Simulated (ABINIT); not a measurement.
# AlN: electron–phonon self-energy of the band edges in ABINIT

How far do phonons shift the band edges of AlN, and how fast does the sum over wavevectors converge?

Calculated with ABINIT 10.8.3; DFT LDA, scalar-relativistic, plane waves, PseudoDojo norm-conserving pseudopotentials.

This is a report of a sequence of runs, with most program output left out.

### 1. The starting structure

The structure is cubic, space group Fm-3m (No. 225). The conventional cell has a = 4.069 Å, b = 4.069 Å, c = 4.069 Å, α = 90.00°, β = 90.00°, γ = 90.00°. Nearest to Al lie 6 N at 2.03 Å. Nearest to N lie 6 Al at 2.03 Å. Farther neighbours and most contacts between anions are not listed.

### 2. Ground state

The ground state, with its potential written out for the Sternheimer part of the self-energy.

gs.abi reads:

```
# ground state
tolvrs 1.0d-16
prtden 1
prtwf 1

# basis, mesh and filling
ecut 42.0
ngkpt 8 8 8
nshiftk 1
shiftk 0.0 0.0 0.0
istwfk *1
occopt 1
nband 4
nstep 100
diemac 9.0
prtebands 0
prtgsr 0

# cell and atoms
acell 5.437201167 5.437201167 5.437201167
rprim 
    -0.7071067812 0.0 0.7071067812
    0.0 0.7071067812 0.7071067812
    -0.7071067812 0.7071067812 0.0
ntypat 2
znucl 13 7
natom 2
typat 1 2
xred 
    0.5 0.5 0.5
    0.0 0.0 0.0
pp_dirpath "./pseudo"
pseudos "Al.upf, N.upf"

prtpot 1
```

The run is started by

```sh
> OMP_NUM_THREADS=1 mpirun -n 4 abinit gs.abi > gs.log
```

Wall time 5.5 s (4 MPI ranks of Intel Xeon at 2.70GHz, shared host); peak memory 0.07 GiB; 21 s of CPU time.

Numbers from this step:

| Property | Result |
| --- | --- |
| free energy | -349.2690 eV |
| volume per atom | 8.421 Å³ |
| pressure | -12.18 GPa |

At -12.2 GPa the cell is away from the equilibrium volume of this level: left free, it would shrink.

### 3. Phonons and first-order potentials

Phonons and first-order potentials on the 4×4×4 mesh, with the field response for the long-range dipole terms.

dfpt.abi reads:

```
ndtset 9

# common to the responses
getwfk_filepath "gso_WFK"
nqpt 1
kptopt 3
rfphon 1
rfatpol 1 2
rfdir 1 1 1
tolvrs 1.0d-08
prtpot 1
prtwf 0
prepgkk 0

# d/dk
qpt1 0.0 0.0 0.0
kptopt1 2
rfphon1 0
rfelfd1 2
iscf1 -3
tolvrs1 0.0
tolwfr1 1.0d-18
prtwf1 1
prtpot1 0

# zone centre: displacements and field
qpt2 0.0 0.0 0.0
kptopt2 2
rfelfd2 3
getddk2 1

# the other wavevectors
qpt3 0.25 0.0 0.0
qpt4 0.5 0.0 0.0
qpt5 0.25 0.25 0.0
qpt6 0.5 0.25 0.0
qpt7 -0.25 0.25 0.0
qpt8 0.5 0.5 0.0
qpt9 -0.25 0.5 0.25
getwfq_filepath3 "gso_WFK"
getwfq_filepath4 "gso_WFK"
getwfq_filepath5 "gso_WFK"
getwfq_filepath6 "gso_WFK"
getwfq_filepath7 "gso_WFK"
getwfq_filepath8 "gso_WFK"
getwfq_filepath9 "gso_WFK"

# basis, mesh and filling
ecut 42.0
ngkpt 8 8 8
nshiftk 1
shiftk 0.0 0.0 0.0
istwfk *1
occopt 1
nband 4
nstep 100
diemac 9.0
prtebands 0
prtgsr 0

# cell and atoms
acell 5.437201167 5.437201167 5.437201167
rprim 
    -0.7071067812 0.0 0.7071067812
    0.0 0.7071067812 0.7071067812
    -0.7071067812 0.7071067812 0.0
ntypat 2
znucl 13 7
natom 2
typat 1 2
xred 
    0.5 0.5 0.5
    0.0 0.0 0.0
pp_dirpath "./pseudo"
pseudos "Al.upf, N.upf"
```

The run is started by

```sh
> OMP_NUM_THREADS=1 mpirun -n 4 abinit dfpt.abi > dfpt.log
```

Wall time 13 min (4 MPI ranks); peak memory 0.13 GiB; 53 min of CPU time.

ε∞:

```
5.14 0.00 0.00
0.00 5.14 0.00
0.00 0.00 5.14
```

The ε∞ is isotropic, 5.14.

### 4. Bands for the sum, k-mesh 4×4×4

The sum over wavevectors needs wavefunctions at k + q, with a few empty bands.

nscf4_14.abi reads:

```
# bands on the mesh of the sum
iscf -2
getden_filepath "gso_DEN"
tolwfr 1.0d-16
nbdbuf 4
prtwf 1

# basis, mesh and filling
ecut 42.0
ngkpt 4 4 4
nshiftk 1
shiftk 0.0 0.0 0.0
istwfk *1
occopt 1
nband 18
nstep 100
diemac 9.0
prtebands 0
prtgsr 0

# cell and atoms
acell 5.437201167 5.437201167 5.437201167
rprim 
    -0.7071067812 0.0 0.7071067812
    0.0 0.7071067812 0.7071067812
    -0.7071067812 0.7071067812 0.0
ntypat 2
znucl 13 7
natom 2
typat 1 2
xred 
    0.5 0.5 0.5
    0.0 0.0 0.0
pp_dirpath "./pseudo"
pseudos "Al.upf, N.upf"
```

The run is started by

```sh
> OMP_NUM_THREADS=1 mpirun -n 4 abinit nscf4_14.abi > nscf4_14.log
```

Elapsed: 5.2 s, on 4 MPI ranks; peak memory 0.07 GiB.

This step gave:

```
gap on the mesh of this run : 4.303 eV
```

### 5. The electron–phonon self-energy, k-mesh 4×4×4, fine mesh 4×4×4

The Fan–Migdal and Debye–Waller terms at the band edges. High empty bands enter by the Sternheimer equation, and the divergence of polar coupling at the zone centre is integrated analytically.

eph_q4.abi reads:

```
# electron-phonon self-energy
optdriver 7
eph_task 4
getddb_filepath "merged_DDB"
getdvdb_filepath "merged_DVDB"
getwfk_filepath "nscf4_14o_WFK"
getpot_filepath "gso_POT"
ddb_ngqpt 4 4 4
eph_ngqpt_fine 4 4 4
eph_stern 1
eph_intmeth 1
zcut 0.01 eV
tmesh 0.0 100.0 9
gw_qprange 0
symsigma 1
eph_frohl_ntheta 12
nfreqsp 241
freqspmax 2.4 eV
prtphdos 0
mixprec 1
boxcutmin 1.1
tolwfr 1.0d-14

# basis, mesh and filling
ecut 42.0
ngkpt 4 4 4
nshiftk 1
shiftk 0.0 0.0 0.0
istwfk *1
occopt 1
nband 14
nstep 100
diemac 9.0
prtebands 0
prtgsr 0

# cell and atoms
acell 5.437201167 5.437201167 5.437201167
rprim 
    -0.7071067812 0.0 0.7071067812
    0.0 0.7071067812 0.7071067812
    -0.7071067812 0.7071067812 0.0
ntypat 2
znucl 13 7
natom 2
typat 1 2
xred 
    0.5 0.5 0.5
    0.0 0.0 0.0
pp_dirpath "./pseudo"
pseudos "Al.upf, N.upf"
```

mrgddb.in reads:

```
merged_DDB
merged
8
dfpto_DS2_DDB
dfpto_DS3_DDB
dfpto_DS4_DDB
dfpto_DS5_DDB
dfpto_DS6_DDB
dfpto_DS7_DDB
dfpto_DS8_DDB
dfpto_DS9_DDB
```

mrgdv.in reads:

```
merged_DVDB
merged
28
dfpto_DS2_POT1
dfpto_DS2_POT4
dfpto_DS3_POT1
dfpto_DS3_POT2
dfpto_DS3_POT4
dfpto_DS3_POT5
dfpto_DS4_POT1
dfpto_DS4_POT2
dfpto_DS4_POT4
dfpto_DS4_POT5
dfpto_DS5_POT1
dfpto_DS5_POT4
dfpto_DS6_POT1
dfpto_DS6_POT2
dfpto_DS6_POT3
dfpto_DS6_POT4
dfpto_DS6_POT5
dfpto_DS6_POT6
dfpto_DS7_POT1
dfpto_DS7_POT3
dfpto_DS7_POT4
dfpto_DS7_POT6
dfpto_DS8_POT1
dfpto_DS8_POT4
dfpto_DS9_POT1
dfpto_DS9_POT2
dfpto_DS9_POT4
dfpto_DS9_POT5
```

The run is started by

```sh
> OMP_NUM_THREADS=1 mpirun -n 4 abinit eph_q4.abi > eph_q4.log
```

Wall time 5.9 s (4 MPI ranks); peak memory 0.09 GiB.

Bands 1 to 4 are filled. Self energy, by row:

```
T (K)   k1   k2  k3  band  E_KS (eV)  E_QP (eV)  E_QP - E_KS (eV)  Re Sigma(E_KS) (eV)  Im Sigma(E_KS) (eV)      Z  Fan-Migdal (eV)  Debye-Waller (eV)
    0    0    0   0     2      9.227      9.511             0.284                0.312               -0.001  0.909           -2.563              2.876
    0    0    0   0     3      9.227      9.511             0.284                0.312               -0.001  0.909           -2.563              2.876
    0    0    0   0     4      9.227      9.511             0.284                0.312               -0.001  0.909           -2.563              2.876
    0    0    0   0     5      14.73      14.32            -0.404               -0.424                    0  0.953           -0.772              0.347
  300    0    0   0     2      9.227       9.51             0.283                0.318               -0.001  0.889           -3.267              3.585
  300    0    0   0     3      9.227       9.51             0.283                0.318               -0.001  0.889           -3.267              3.585
  300    0    0   0     4      9.227       9.51             0.283                0.318               -0.001  0.889           -3.267              3.585
  300    0    0   0     5      14.73      14.29            -0.434               -0.459               -0.001  0.947           -0.905              0.446
  600    0    0   0     2      9.227      9.514             0.286                0.342               -0.002  0.837           -5.257                5.6
  600    0    0   0     3      9.227      9.514             0.286                0.342               -0.002  0.837           -5.257                5.6
  600    0    0   0     4      9.227      9.514             0.286                0.342               -0.002  0.837           -5.257                5.6
  600    0    0   0     5      14.73      14.21            -0.521               -0.564               -0.001  0.923           -1.273              0.709
    0  0.5  0.5   0     3       6.47      6.687             0.217                0.238               -0.001  0.913           -1.715              1.954
    0  0.5  0.5   0     4       6.47      6.687             0.217                0.238               -0.001  0.913           -1.715              1.954
    0  0.5  0.5   0     5      13.53      13.23            -0.299               -0.307                    0  0.975           -0.435              0.129
  300  0.5  0.5   0     3       6.47       6.68              0.21                0.234               -0.001  0.896           -2.205              2.439
  300  0.5  0.5   0     4       6.47       6.68              0.21                0.234               -0.001  0.896           -2.205              2.439
  300  0.5  0.5   0     5      13.53      13.22            -0.308               -0.318                    0  0.969           -0.513              0.195
  600  0.5  0.5   0     3       6.47      6.661             0.191                0.224               -0.002  0.853           -3.589              3.813
  600  0.5  0.5   0     4       6.47      6.661             0.191                0.224               -0.002  0.853           -3.589              3.813
  600  0.5  0.5   0     5      13.53       13.2            -0.334               -0.351                    0  0.953           -0.687              0.336
```

Non-adiabatic Allen-Heine-Cardona theory, fixed cell. The shift of the fundamental gap, on the mass shell by temperature:

| temperature (K) | shift of the fundamental gap, on the mass shell (meV) |
| --- | --- |
| 0 | -619 |
| 100 | -620 |
| 200 | -625 |
| 300 | -636 |
| 400 | -652 |
| 500 | -672 |
| 600 | -693 |
| 700 | -715 |
| 800 | -739 |

### 6. The electron–phonon self-energy, k-mesh 8×8×8, fine mesh 8×8×8

A denser mesh for the sum, with the potentials interpolated from the coarse one.

eph_q8.abi, as its differences from eph_q4.abi of step 5:

```diff
@@ -5,6 +5,6 @@
 getdvdb_filepath "merged_DVDB"
-getwfk_filepath "nscf4_14o_WFK"
+getwfk_filepath "nscf8_14o_WFK"
 getpot_filepath "gso_POT"
 ddb_ngqpt 4 4 4
-eph_ngqpt_fine 4 4 4
+eph_ngqpt_fine 8 8 8
 eph_stern 1
@@ -25,3 +25,3 @@
 ecut 42.0
-ngkpt 4 4 4
+ngkpt 8 8 8
 nshiftk 1
```

The run is started by

```sh
> OMP_NUM_THREADS=1 mpirun -n 4 abinit eph_q8.abi > eph_q8.log
```

Run time: 14 s. Hardware: 4 MPI ranks; peak memory 0.09 GiB.

Bands 1 to 4 are filled; E_QP and Z are left blank where the level sits near a pole and the linearised equation fails. Self energy, by row:

```csv
T (K),k1,k2,k3,band,E_KS (eV),E_QP (eV),E_QP - E_KS (eV),Re Sigma(E_KS) (eV),Im Sigma(E_KS) (eV),Z,Fan-Migdal (eV),Debye-Waller (eV)
0,0,0,0,2,9.227,9.407,0.179,0.219,-0.002,0.816,-2.7,2.92
0,0,0,0,3,9.227,9.407,0.179,0.219,-0.002,0.816,-2.7,2.92
0,0,0,0,4,9.227,9.407,0.179,0.219,-0.002,0.816,-2.7,2.92
0,0,0,0,5,14.73,14.44,-0.292,-0.316,-0.001,0.926,-0.669,0.353
300,0,0,0,2,9.227,9.404,0.177,0.23,-0.003,0.767,-3.524,3.754
300,0,0,0,3,9.227,9.404,0.177,0.23,-0.003,0.767,-3.524,3.754
300,0,0,0,4,9.227,9.404,0.177,0.23,-0.003,0.767,-3.524,3.754
300,0,0,0,5,14.73,14.41,-0.324,-0.355,-0.001,0.914,-0.823,0.468
600,0,0,0,2,9.227,9.397,0.17,0.279,-0.007,0.609,-5.652,5.931
600,0,0,0,3,9.227,9.397,0.17,0.279,-0.007,0.609,-5.652,5.931
600,0,0,0,4,9.227,9.397,0.17,0.279,-0.007,0.609,-5.652,5.931
600,0,0,0,5,14.73,14.32,-0.412,-0.472,-0.001,0.873,-1.224,0.752
0,0.5,0.5,0,3,6.47,-,-,-0.062,-0.09,-,-2.046,1.984
0,0.5,0.5,0,4,6.47,-,-,-0.062,-0.09,-,-2.046,1.984
0,0.5,0.5,0,5,13.53,13.34,-0.194,-0.203,0,0.957,-0.334,0.132
300,0.5,0.5,0,3,6.47,-,-,-0.077,-0.095,-,-2.631,2.555
300,0.5,0.5,0,4,6.47,-,-,-0.077,-0.095,-,-2.631,2.555
300,0.5,0.5,0,5,13.53,13.32,-0.206,-0.217,-0.001,0.95,-0.423,0.206
600,0.5,0.5,0,3,6.47,-,-,-0.124,-0.115,-,-4.163,4.039
600,0.5,0.5,0,4,6.47,-,-,-0.124,-0.115,-,-4.163,4.039
600,0.5,0.5,0,5,13.53,13.29,-0.242,-0.261,-0.001,0.927,-0.619,0.358
```

Non-adiabatic Allen-Heine-Cardona theory, fixed cell. Table of shift of the fundamental gap, on the mass shell by temperature:

```csv
temperature (K),"shift of the fundamental gap, on the mass shell (meV)"
0,-422
100,-423
200,-431
300,-447
400,-473
500,-505
600,-540
700,-578
800,-618
```

On the mass shell the zero-point shift moves by +197 meV from the mesh before.

### 7. The electron–phonon self-energy, k-mesh 16×16×16, fine mesh 16×16×16

eph_q16.abi, as its differences from eph_q8.abi of step 6:

```diff
@@ -5,6 +5,6 @@
 getdvdb_filepath "merged_DVDB"
-getwfk_filepath "nscf8_14o_WFK"
+getwfk_filepath "nscf16_14o_WFK"
 getpot_filepath "gso_POT"
 ddb_ngqpt 4 4 4
-eph_ngqpt_fine 8 8 8
+eph_ngqpt_fine 16 16 16
 eph_stern 1
@@ -25,3 +25,3 @@
 ecut 42.0
-ngkpt 8 8 8
+ngkpt 16 16 16
 nshiftk 1
```

The run is started by

```sh
> OMP_NUM_THREADS=1 mpirun -n 4 abinit eph_q16.abi > eph_q16.log
```

It took 60 s on 4 MPI ranks; peak memory 0.11 GiB; 4 min of CPU time.

Bands 1 to 4 are filled; E_QP and Z are left blank where the level sits near a pole and the linearised equation fails. Self energy, by row:

| T (K) | k1 | k2 | k3 | band | E_KS (eV) | E_QP (eV) | E_QP - E_KS (eV) | Re Sigma(E_KS) (eV) | Im Sigma(E_KS) (eV) | Z | Fan-Migdal (eV) | Debye-Waller (eV) |
| --- | --- | --- | --- | --- | --- | --- | --- | --- | --- | --- | --- | --- |
| 0 | 0 | 0 | 0 | 2 | 9.227 | 9.36 | 0.133 | 0.192 | -0.004 | 0.691 | -2.743 | 2.934 |
| 0 | 0 | 0 | 0 | 3 | 9.227 | 9.36 | 0.133 | 0.192 | -0.004 | 0.691 | -2.743 | 2.934 |
| 0 | 0 | 0 | 0 | 4 | 9.227 | 9.36 | 0.133 | 0.192 | -0.004 | 0.691 | -2.743 | 2.934 |
| 0 | 0 | 0 | 0 | 5 | 14.73 | 14.49 | -0.239 | -0.278 | -0.002 | 0.86 | -0.633 | 0.355 |
| 300 | 0 | 0 | 0 | 2 | 9.227 | 9.352 | 0.125 | 0.204 | -0.007 | 0.612 | -3.654 | 3.858 |
| 300 | 0 | 0 | 0 | 3 | 9.227 | 9.352 | 0.125 | 0.204 | -0.007 | 0.612 | -3.654 | 3.858 |
| 300 | 0 | 0 | 0 | 4 | 9.227 | 9.352 | 0.125 | 0.204 | -0.007 | 0.612 | -3.654 | 3.858 |
| 300 | 0 | 0 | 0 | 5 | 14.73 | 14.46 | -0.267 | -0.32 | -0.003 | 0.835 | -0.801 | 0.481 |
| 600 | 0 | 0 | 0 | 2 | 9.227 | - | - | 0.249 | -0.015 | - | -5.889 | 6.138 |
| 600 | 0 | 0 | 0 | 3 | 9.227 | - | - | 0.249 | -0.015 | - | -5.889 | 6.138 |
| 600 | 0 | 0 | 0 | 4 | 9.227 | - | - | 0.249 | -0.015 | - | -5.889 | 6.138 |
| 600 | 0 | 0 | 0 | 5 | 14.73 | 14.38 | -0.346 | -0.452 | -0.006 | 0.765 | -1.23 | 0.778 |
| 0 | 0.5 | 0.5 | 0 | 3 | 6.47 | - | - | 0.15 | -0.126 | - | -1.844 | 1.994 |
| 0 | 0.5 | 0.5 | 0 | 4 | 6.47 | - | - | 0.15 | -0.126 | - | -1.844 | 1.994 |
| 0 | 0.5 | 0.5 | 0 | 5 | 13.53 | 13.38 | -0.146 | -0.162 | -0.001 | 0.901 | -0.295 | 0.133 |
| 300 | 0.5 | 0.5 | 0 | 3 | 6.47 | - | - | 0.146 | -0.144 | - | -2.479 | 2.625 |
| 300 | 0.5 | 0.5 | 0 | 4 | 6.47 | - | - | 0.146 | -0.144 | - | -2.479 | 2.625 |
| 300 | 0.5 | 0.5 | 0 | 5 | 13.53 | 13.37 | -0.158 | -0.179 | -0.001 | 0.887 | -0.39 | 0.212 |
| 600 | 0.5 | 0.5 | 0 | 3 | 6.47 | - | - | 0.152 | -0.205 | - | -4.028 | 4.18 |
| 600 | 0.5 | 0.5 | 0 | 4 | 6.47 | - | - | 0.152 | -0.205 | - | -4.028 | 4.18 |
| 600 | 0.5 | 0.5 | 0 | 5 | 13.53 | 13.34 | -0.192 | -0.234 | -0.002 | 0.823 | -0.603 | 0.37 |

Non-adiabatic Allen-Heine-Cardona theory, fixed cell. The shift of the fundamental gap, on the mass shell by temperature:

```
temperature (K)  shift of the fundamental gap, on the mass shell (meV)
              0                                                   -354
            100                                                   -356
            200                                                   -365
            300                                                   -383
            400                                                   -410
            500                                                   -444
            600                                                   -483
            700                                                   -524
            800                                                   -568
```

On the mass shell the zero-point shift moves by +68 meV from the mesh before.

### 8. Bands for the sum, k-mesh 24×24×24

Against step 4, at the same geometry, the k-mesh changes.

nscf24_14.abi, as its differences from nscf4_14.abi of step 4:

```diff
@@ -9,3 +9,3 @@
 ecut 42.0
-ngkpt 4 4 4
+ngkpt 24 24 24
 nshiftk 1
```

The mesh is denser.

The run is started by

```sh
> OMP_NUM_THREADS=1 mpirun -n 4 abinit nscf24_14.abi > nscf24_14.log
```

Elapsed: 87 s, on 4 MPI ranks; peak memory 0.11 GiB; 5.8 min of CPU time.

### 9. Self-energy, k-mesh 24×24×24, fine mesh 24×24×24

eph_q24.abi, as its differences from eph_q16.abi of step 7:

```diff
@@ -5,6 +5,6 @@
 getdvdb_filepath "merged_DVDB"
-getwfk_filepath "nscf16_14o_WFK"
+getwfk_filepath "nscf24_14o_WFK"
 getpot_filepath "gso_POT"
 ddb_ngqpt 4 4 4
-eph_ngqpt_fine 16 16 16
+eph_ngqpt_fine 24 24 24
 eph_stern 1
@@ -25,3 +25,3 @@
 ecut 42.0
-ngkpt 16 16 16
+ngkpt 24 24 24
 nshiftk 1
```

The run is started by

```sh
> OMP_NUM_THREADS=1 mpirun -n 4 abinit eph_q24.abi > eph_q24.log
```

Wall time 2.4 min (4 MPI ranks); peak memory 0.16 GiB; 9.4 min of CPU time.

Bands 1 to 4 are filled; E_QP and Z are left blank where the level sits near a pole and the linearised equation fails. Self energy, by row:

```
T (K)   k1   k2  k3  band  E_KS (eV)  E_QP (eV)  E_QP - E_KS (eV)  Re Sigma(E_KS) (eV)  Im Sigma(E_KS) (eV)      Z  Fan-Migdal (eV)  Debye-Waller (eV)
    0    0    0   0     2      9.227      9.347              0.12                0.188               -0.006  0.636           -2.749              2.937
    0    0    0   0     3      9.227      9.347              0.12                0.188               -0.006  0.636           -2.749              2.937
    0    0    0   0     4      9.227      9.347              0.12                0.188               -0.006  0.636           -2.749              2.937
    0    0    0   0     5      14.73      14.47            -0.261               -0.264               -0.009  0.992           -0.619              0.355
  300    0    0   0     2      9.227      9.349             0.122                  0.2               -0.011   0.61           -3.694              3.894
  300    0    0   0     3      9.227      9.349             0.122                  0.2               -0.011   0.61           -3.694              3.894
  300    0    0   0     4      9.227      9.349             0.122                  0.2               -0.011   0.61           -3.694              3.894
  300    0    0   0     5      14.73      14.45            -0.277               -0.306               -0.011  0.906           -0.792              0.485
  600    0    0   0     2      9.227      9.363             0.135                0.239               -0.035  0.565            -5.97              6.209
  600    0    0   0     3      9.227      9.363             0.135                0.239               -0.035  0.565            -5.97              6.209
  600    0    0   0     4      9.227      9.363             0.135                0.239               -0.035  0.565            -5.97              6.209
  600    0    0   0     5      14.73      14.47             -0.26               -0.452               -0.023  0.575           -1.238              0.787
    0  0.5  0.5   0     3       6.47          -                 -                0.119               -0.168      -           -1.876              1.996
    0  0.5  0.5   0     4       6.47          -                 -                0.119               -0.168      -           -1.876              1.996
    0  0.5  0.5   0     5      13.53       13.4            -0.131               -0.155               -0.002  0.844           -0.288              0.133
  300  0.5  0.5   0     3       6.47          -                 -                 0.11               -0.192      -           -2.539              2.649
  300  0.5  0.5   0     4       6.47          -                 -                 0.11               -0.192      -           -2.539              2.649
  300  0.5  0.5   0     5      13.53      13.37            -0.162               -0.176               -0.007  0.923            -0.39              0.214
  600  0.5  0.5   0     3       6.47          -                 -                0.099                -0.27      -           -4.129              4.228
  600  0.5  0.5   0     4       6.47          -                 -                0.099                -0.27      -           -4.129              4.228
  600  0.5  0.5   0     5      13.53          -                 -               -0.259               -0.044      -           -0.633              0.374
```

Non-adiabatic Allen-Heine-Cardona theory, fixed cell. Table of shift of the fundamental gap, on the mass shell by temperature:

| temperature (K) | shift of the fundamental gap, on the mass shell (meV) |
| --- | --- |
| 0 | -343 |
| 100 | -345 |
| 200 | -355 |
| 300 | -376 |
| 400 | -408 |
| 500 | -450 |
| 600 | -498 |
| 700 | -550 |
| 800 | -605 |

On the mass shell the zero-point shift moves by +11 meV from the mesh before.

(Part 1 of 2 ends here.)

[Launcher and loader lines and one remark on files are left out of these logs.]

[Logs are printed without paths, hosts, clocks, repeated set-up lines and the standing remarks that a program may print on its own settings, such as how far it seeks lower states.]

[Hosts, paths, dates, database ids (printed as entryN), source tags and the programs' standing remarks are cut or masked in the printed files.]
